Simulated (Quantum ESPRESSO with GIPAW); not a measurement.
**RbH: NMR parameters from first principles**

Aim: the magnetic shielding of every site in RbH.

Main program and level: Quantum ESPRESSO with GIPAW 8.0dev (patched build); DFT, PBEsol, plane-wave PAW (pslibrary 1.0.0 recipes), scalar-relativistic, GIPAW; a patched development version of the program.

## Step 1: The structure

The structure is cubic, space group Fm-3m (No. 225). The conventional cell has a = 6.037 Å, b = 6.037 Å, c = 6.037 Å, α = 90.00°, β = 90.00°, γ = 90.00°. Rb has 6 H at 3.02 Å nearest. Nearest to H lie 6 Rb at 3.02 Å. Farther neighbours are not listed.

The cell is an entry of the Crystallography Open Database; it need not be the form that is stable at ambient conditions.

A relaxation of the atoms beforehand (Quantum ESPRESSO with GIPAW) moved none by more than 0.003 Å.

## Step 2: Ground state

First the ground state. The response equations take the occupied wavefunctions as exact, so conv_thr is set much tighter than for an energy. No empty states are asked for: the response is solved without them. The mesh has a spacing of 0.26 Å⁻¹ at most. The PAW files were made with ld1.x from the pslibrary 1.0.0 recipes, with GIPAW reconstruction switched on.

The input, scf.in:

```
&control
  calculation = 'scf'
  prefix = 'x'
  outdir = './tmp/'
  pseudo_dir = './'
/
&system
  ibrav = 0
  nat = 2
  ntyp = 2
  ecutwfc = 55
  ecutrho = 330
  nbnd = 5
/
&electrons
  conv_thr = 1.0d-10
  mixing_beta = 0.7
  electron_maxstep = 100
/
ATOMIC_SPECIES
  Rb 85.468 Rb.pbesol-spn-kjpaw_psl.1.0.0-gipaw.UPF
  H 1.008 H.pbesol-kjpaw_psl.1.0.0-gipaw.UPF
CELL_PARAMETERS angstrom
  0.00000000 3.01850000 3.01850000
  3.01850000 0.00000000 3.01850000
  3.01850000 3.01850000 0.00000000
ATOMIC_POSITIONS crystal
  Rb 0.00000000 0.00000000 0.00000000
  H 0.50000000 0.50000000 0.50000000
K_POINTS automatic
  7 7 7 0 0 0
```

Run with:

```console
mpirun -np 4 pw.x -nk 4 -in scf.in > scf.out
```

What it wrote:

```text
using ibrav=0 with symmetry is DISCOURAGED, use correct ibrav instead

     bravais-lattice index     =            0
     lattice parameter (alat)  =       8.0669  a.u.
     unit-cell volume          =     371.1933 (a.u.)^3
     number of atoms/cell      =            2
     number of atomic types    =            2
     number of electrons       =        10.00
     number of Kohn-Sham states=            5
     kinetic-energy cutoff     =      55.0000  Ry
     charge density cutoff     =     330.0000  Ry
     scf convergence threshold =      1.0E-10
     mixing beta               =       0.7000
     number of iterations used =            8  plain     mixing
     Exchange-correlation= SLA-PW-PSX-PSC
                           (   1   4  10   8   0   0   0)
[...]
Rb                9.00    85.46800     Rb( 1.00)
     H                 1.00     1.00800     H ( 1.00)

     48 Sym. Ops., with inversion, found
[...]
number of k points=    20
[...]
Dense  grid:    37461 G-vectors     FFT dimensions: (  48,  48,  48)

     Smooth grid:    20395 G-vectors     FFT dimensions: (  40,  40,  40)

     Check: negative core charge=   -0.000002

     Initial potential from superposition of free atoms

     starting charge       9.9779, renormalised to      10.0000
     Starting wfcs are    9 randomized atomic wfcs

     Self-consistent Calculation

     iteration #  1     ecut=    55.00 Ry     beta= 0.70
     Davidson diagonalization with overlap
     ethr =  1.00E-02,  avg # of iterations =  1.2

     total energy              =    -237.29199990 Ry
     estimated scf accuracy    <       0.14784811 Ry

     iteration #  2     ecut=    55.00 Ry     beta= 0.70
     Davidson diagonalization with overlap
     ethr =  1.48E-03,  avg # of iterations =  2.8

     total energy              =    -237.32934181 Ry
     estimated scf accuracy    <       0.00966675 Ry

     iteration #  3     ecut=    55.00 Ry     beta= 0.70
     Davidson diagonalization with overlap
     ethr =  9.67E-05,  avg # of iterations =  2.0

     total energy              =    -237.33071999 Ry
     estimated scf accuracy    <       0.00033558 Ry

[...]
total energy              =    -237.33085756 Ry
[...]
iteration #  9     ecut=    55.00 Ry     beta= 0.70
     Davidson diagonalization with overlap
     ethr =  9.98E-12,  avg # of iterations =  3.5

     total energy              =    -237.33085756 Ry
     estimated scf accuracy    <          1.1E-09 Ry

     iteration # 10     ecut=    55.00 Ry     beta= 0.70
     Davidson diagonalization with overlap
     ethr =  9.98E-12,  avg # of iterations =  2.3

     End of self-consistent calculation
     [one-electron energies left out]

!    total energy              =    -237.33085756 Ry
     total all-electron energy =     -5959.933228 Ry
     estimated scf accuracy    <          6.6E-11 Ry

     The total energy is the sum of the following terms:
     one-electron contribution =     -14.76270531 Ry
     hartree contribution      =      10.39328826 Ry
     xc contribution           =     -19.85149536 Ry
     ewald contribution        =     -34.67428915 Ry
     one-center paw contrib.   =    -178.43565600 Ry

     convergence has been achieved in  10 iterations
[...]
JOB DONE.
```

It took 4.9 s on 4 MPI ranks of Arm Neoverse V1, shared host; peak memory 0.42 GiB.

It converged in 10 cycles to an estimated accuracy of 7e-11 Ry, on 20 irreducible k-points.

## Step 3: Magnetic response

A uniform field breaks periodicity, so gipaw.x applies it as a wave of small q and takes the limit. It solves for the first-order states, builds the induced current and gets the field at each nucleus by Biot–Savart; the PAW spheres add what the smooth waves miss near the nuclei. pawproj makes the reconstruction use the PAW data sets' own projectors.

The input, nmr.in:

```
&inputgipaw
  job = 'nmr'
  prefix = 'x'
  tmp_dir = './tmp/'
  restart_mode = 'from_scratch'
  verbosity = 'low'
  q_gipaw = 0.01
  spline_ps = .true.
  conv_threshold = 1.0d-11
  use_nmr_macroscopic_shape = .false.
  pawproj(1) = .true.
  pawproj(2) = .true.
/
```

Run with:

```console
mpirun -np 4 gipaw.x -in nmr.in > nmr.out
```

What it wrote:

```text
[banner, memory and clock lines left out]
[a note of our patched build left out]

     Parallelizing q-star over 1 images

     IMPORTANT: XC functional enforced from input :
     Exchange-correlation= PBESOL
                           (   1   4  10   8   0   0   0)
     Any further DFT definition will be discarded
     Please, verify this is what you really want

     Check: negative core charge=   -0.000002
[...]
projs nearly linearly dependent: l=0  n1,n2= 1, 2  s=  0.99580793
[...]
projs nearly linearly dependent: l=0  n1,n2= 1, 2  s=  0.99970544
[...]
alpha_pv=     52.0286 eV

     spline_ps is .false., expect some extrapolation errors

     q-space interpolation up to    66.00 Rydberg

     GIPAW job: nmr
     NMR macroscopic correction: no
[...]
Computing the magnetic susceptibility     isolve=0    ethr=  0.1000E-10
     Starting from scratch
     k-point #    1 of    20      pool #  1    cpu time:       0.6
[...]
End of magnetic susceptibility calculation

     f-sum rule (1st term):
           -11.1511          0.0000          0.0000
             0.0000        -11.1511          0.0000
             0.0000          0.0000        -11.1511

     f-sum rule (2nd term):
            -0.0401          0.0000          0.0000
             0.0000         -0.0401          0.0000
             0.0000          0.0000         -0.0401

     f-sum rule (should be   -11.1913):
           -11.1913          0.0000          0.0000
             0.0000        -11.1913          0.0000
             0.0000          0.0000        -11.1913

[... susceptibilities left out ...]
     Contributions to the NMR chemical shifts: -------------------------------

     Macroscopic shape contribution in ppm:                    0.00
             0.0000          0.0000          0.0000
             0.0000          0.0000          0.0000
             0.0000          0.0000          0.0000

     Core contribution in ppm:

     Atom  1  Rb  pos: (  0.000000  0.000000  0.000000)  core sigma:        3326.77
     Atom  2  H   pos: (  0.707107  0.707107  0.707107)  core sigma:           0.00

     Bare contribution in ppm:

     Atom  1  Rb  pos: (  0.000000  0.000000  0.000000)  bare sigma:         105.65
[...]
Atom  2  H   pos: (  0.707107  0.707107  0.707107)  bare sigma:          18.58
[...]
Diamagnetic contribution in ppm:

     Atom  1  Rb  pos: (  0.000000  0.000000  0.000000)  dia sigma:         -16.07
[...]
Atom  2  H   pos: (  0.707107  0.707107  0.707107)  dia sigma:           0.85
[...]
Paramagnetic contribution in ppm:

     Atom  1  Rb  pos: (  0.000000  0.000000  0.000000)  para sigma:       -1154.44
[...]
Atom  2  H   pos: (  0.707107  0.707107  0.707107)  para sigma:           0.00
[...]
Paramagnetic US occ-occ contribution in ppm:

     Atom  1  Rb  pos: (  0.000000  0.000000  0.000000)  para_oo sigma:          -0.03
[...]
Atom  2  H   pos: (  0.707107  0.707107  0.707107)  para_oo sigma:           0.00
[...]
Paramagnetic US L_R Q_R contribution in ppm:

     Atom  1  Rb  pos: (  0.000000  0.000000  0.000000)  para_lq sigma:         737.64
[...]
Atom  2  H   pos: (  0.707107  0.707107  0.707107)  para_lq sigma:           0.00
[...]
Total NMR chemical shifts in ppm: ---------------------------------------
     (adopting the Simpson convention for anisotropy and asymmetry)-----------

     Atom  1  Rb  pos: (  0.000000  0.000000  0.000000)  Total sigma:        2999.51
          2999.5100         -0.0000         -0.0000
            -0.0000       2999.5100         -0.0000
            -0.0000         -0.0000       2999.5100

     Rb      1    anisotropy:      0.00    eta:    0.0000
[...]
Atom  2  H   pos: (  0.707107  0.707107  0.707107)  Total sigma:          19.42
            19.4228          0.0000          0.0000
            -0.0000         19.4228          0.0000
             0.0000          0.0000         19.4228

     H       2    anisotropy:      0.00    eta:    0.0000
[...]
```

Elapsed: 27 s, on 4 MPI ranks; peak memory 0.29 GiB; 1.8 min of CPU time.

The f-sum rule is met to 0 of 11.2 (0 %). Converged shieldings require that this miss be small, but a small miss does not prove them.

From the symmetric part of each tensor, with principal values σ11 ≤ σ22 ≤ σ33: σ_iso is their mean, the span is σ33 − σ11 and the skew 3(σ_iso − σ22)/span. (gipaw.x prints an anisotropy in another convention.)

| site | atom no. | atoms in cell | σ_iso (ppm) | span (ppm) | skew |
| --- | --- | --- | --- | --- | --- |
| Rb | 1 | 1 | 3000 | 0 | - |
| H | 2 | 1 | 19.42 | 0.00 | - |

The macroscopic shape term is switched off. For a spherical sample the valence susceptibility of this run would add about 5 ppm to every site, a rough estimate, since the susceptibility converges slowly and lacks part of the PAW terms. Differences within the crystal don't depend on it, but shieldings of different compounds can't be compared to better than a few ppm without it.

Rb and H sit on cubic site symmetry, where the tensor must be isotropic.

## Step 4: From shieldings to shifts

Covalently bonded atoms count as neighbours within 1.18 times the sum of their radii. Otherwise a cation's neighbours lie within 1.2 times its shortest bond (1.3 for large cations, each anion's radius taken off where they differ), and an anion's are the cations that count it.

| site | atom no. | atoms in cell | surroundings | bonds (Å) | σ_iso (ppm) |
| --- | --- | --- | --- | --- | --- |
| Rb | 1 | 1 | RbH6 | 3.018 | 3000 |
| H | 2 | 1 | bound to Rb6 | 3.018 | 19.42 |

## Step 5: What the settings change

Each row names what was changed: another mesh tests the sampling of the zone; another functional shows how far the paramagnetic term hangs on the exchange-correlation form; another cutoff tests the basis.

Changes of σ_iso (ppm) against the run above (PBEsol, cutoffs 55 and 330 Ry, mesh 7×7×7, 2.1 min). Times are CPU times of pw.x and gipaw.x together, on 4 MPI ranks of Arm Neoverse V1, shared host; on a shared host they are rough.

| run | CPU time | f-sum miss | Rb | H |
| --- | --- | --- | --- | --- |
| mesh 9×9×9 | 3.4 min | 1.0e-4 | -0.3 | +0.00 |
| Wu-Cohen | 2.1 min | 0 | +5.7 | +0.14 |
| BLYP | 2.1 min | 0 | +33.3 | +1.08 |
| cutoffs 35 and 260 Ry (coarse on purpose) | 61 s | 0.0027 | -3.0 | -0.17 |

The largest move is +33.3 ppm, on Rb, from BLYP.

## Step 6: What goes wrong with a poor setting

One more run, with a slip of the kind that is easily made.

Changes to scf.in since step 2:

```diff
@@ -30,2 +30,2 @@
 K_POINTS automatic
-  7 7 7 0 0 0
+  1 1 1 0 0 0
```

Run with:

```console
mpirun -np 4 pw.x -in scf.in > scf.out
```

This SCF reached its threshold; then the response:

nmr.in is that of step 3.

Run with:

```console
mpirun -np 4 gipaw.x -in nmr.in > nmr.out
```

What it wrote:

```text
[banner, memory and clock lines left out]
[a note of our patched build left out]

     Parallelizing q-star over 1 images

     IMPORTANT: XC functional enforced from input :
     Exchange-correlation= PBESOL
                           (   1   4  10   8   0   0   0)
     Any further DFT definition will be discarded
     Please, verify this is what you really want

     Check: negative core charge=   -0.000002
[...]
projs nearly linearly dependent: l=0  n1,n2= 1, 2  s=  0.99580793
[...]
projs nearly linearly dependent: l=0  n1,n2= 1, 2  s=  0.99970544
[...]
alpha_pv=     45.5490 eV

     spline_ps is .false., expect some extrapolation errors

     q-space interpolation up to    66.00 Rydberg

     GIPAW job: nmr
     NMR macroscopic correction: no
[...]
Computing the magnetic susceptibility     isolve=0    ethr=  0.1000E-10
     Starting from scratch
     k-point #    1 of     1      pool #  1    cpu time:       0.5

     End of magnetic susceptibility calculation

     f-sum rule (1st term):
[...]
Paramagnetic contribution in ppm:

     Atom  1  Rb  pos: (  0.000000  0.000000  0.000000)  para sigma:        1421.90
[...]
Atom  2  H   pos: (  0.707107  0.707107  0.707107)  para sigma:           0.00
[...]
Paramagnetic US occ-occ contribution in ppm:

     Atom  1  Rb  pos: (  0.000000  0.000000  0.000000)  para_oo sigma:          -6.19
[...]
Atom  2  H   pos: (  0.707107  0.707107  0.707107)  para_oo sigma:           0.00
[...]
Paramagnetic US L_R Q_R contribution in ppm:

     Atom  1  Rb  pos: (  0.000000  0.000000  0.000000)  para_lq sigma:         711.34
[...]
Atom  2  H   pos: (  0.707107  0.707107  0.707107)  para_lq sigma:           0.00
[...]
Total NMR chemical shifts in ppm: ---------------------------------------
     (adopting the Simpson convention for anisotropy and asymmetry)-----------

     Atom  1  Rb  pos: (  0.000000  0.000000  0.000000)  Total sigma:        5633.08
[...]
Rb      1    anisotropy:      0.00    eta:    0.0000
[...]
Atom  2  H   pos: (  0.707107  0.707107  0.707107)  Total sigma:           8.89
[...]
H       2    anisotropy:      0.00    eta:    0.0000
[...]
```

Elapsed: 2.5 s, on 4 MPI ranks; peak memory 0.29 GiB.

The run ends without an error, but the fault (Gamma alone for a small cell) moves σ_iso of Rb by +2633.6 ppm (both without the shape term); the f-sum rule is missed by 1.2 electrons. Its numbers are not to be used. The induced current is an integral over the zone, which one k-point of a small cell samples far too coarsely.

## Step 7: Summary of results

| Item | Value |
| --- | --- |
| 1H shielding without shape term | 19.42 ppm |
| 87Rb shielding without shape term | 3000 ppm |

**Reading.** 1H has one site (bound to Rb6), with isotropic shielding 19.42 ppm (shape term left out). A shift needs a reference, δ = σ_ref − σ, fixed on measured compounds; for 1H of this kind at this level too few were at hand, or they scattered too widely about a line, so none is given. Going to mesh 9×9×9 changes no isotropic shielding by more than 0.33 ppm, so the main run is converged in that respect. A higher cutoff was not carried through on these files. The cheaper run with cutoffs 35 and 260 Ry takes about 45 % of the time and is off by 0.17 ppm on H, and by 3 ppm at most. The largest change with the functional is 33.3 ppm in absolute shielding; part of that drops out once each functional has its own reference line. The scalar-relativistic files are used with non-relativistic response operators, which weighs most on the heavy atoms' own shieldings. Hydrogen's values are less sure: the bulk susceptibility matters on its narrow scale, and it is treated as a fixed classical nucleus at 0 K. This build of gipaw.x prints that it is not audited and that its numbers are no references by themselves. It also reports spline_ps as false although the input sets it; why was not traced.

[Banner, clock, file and message-heading lines were taken out of the pw.x and gipaw.x logs.]

[Logs are printed without paths, hosts, clocks, repeated set-up lines and the standing remarks that a program may print on its own settings, such as how far it seeks lower states.]

[Hosts, paths, dates, database ids (printed as entryN), source tags and the programs' standing remarks are cut or masked in the printed files.]

[Where no reference line passes its bar on scatter, no shift is given, so a measured shift of this compound may stand uncompared.]
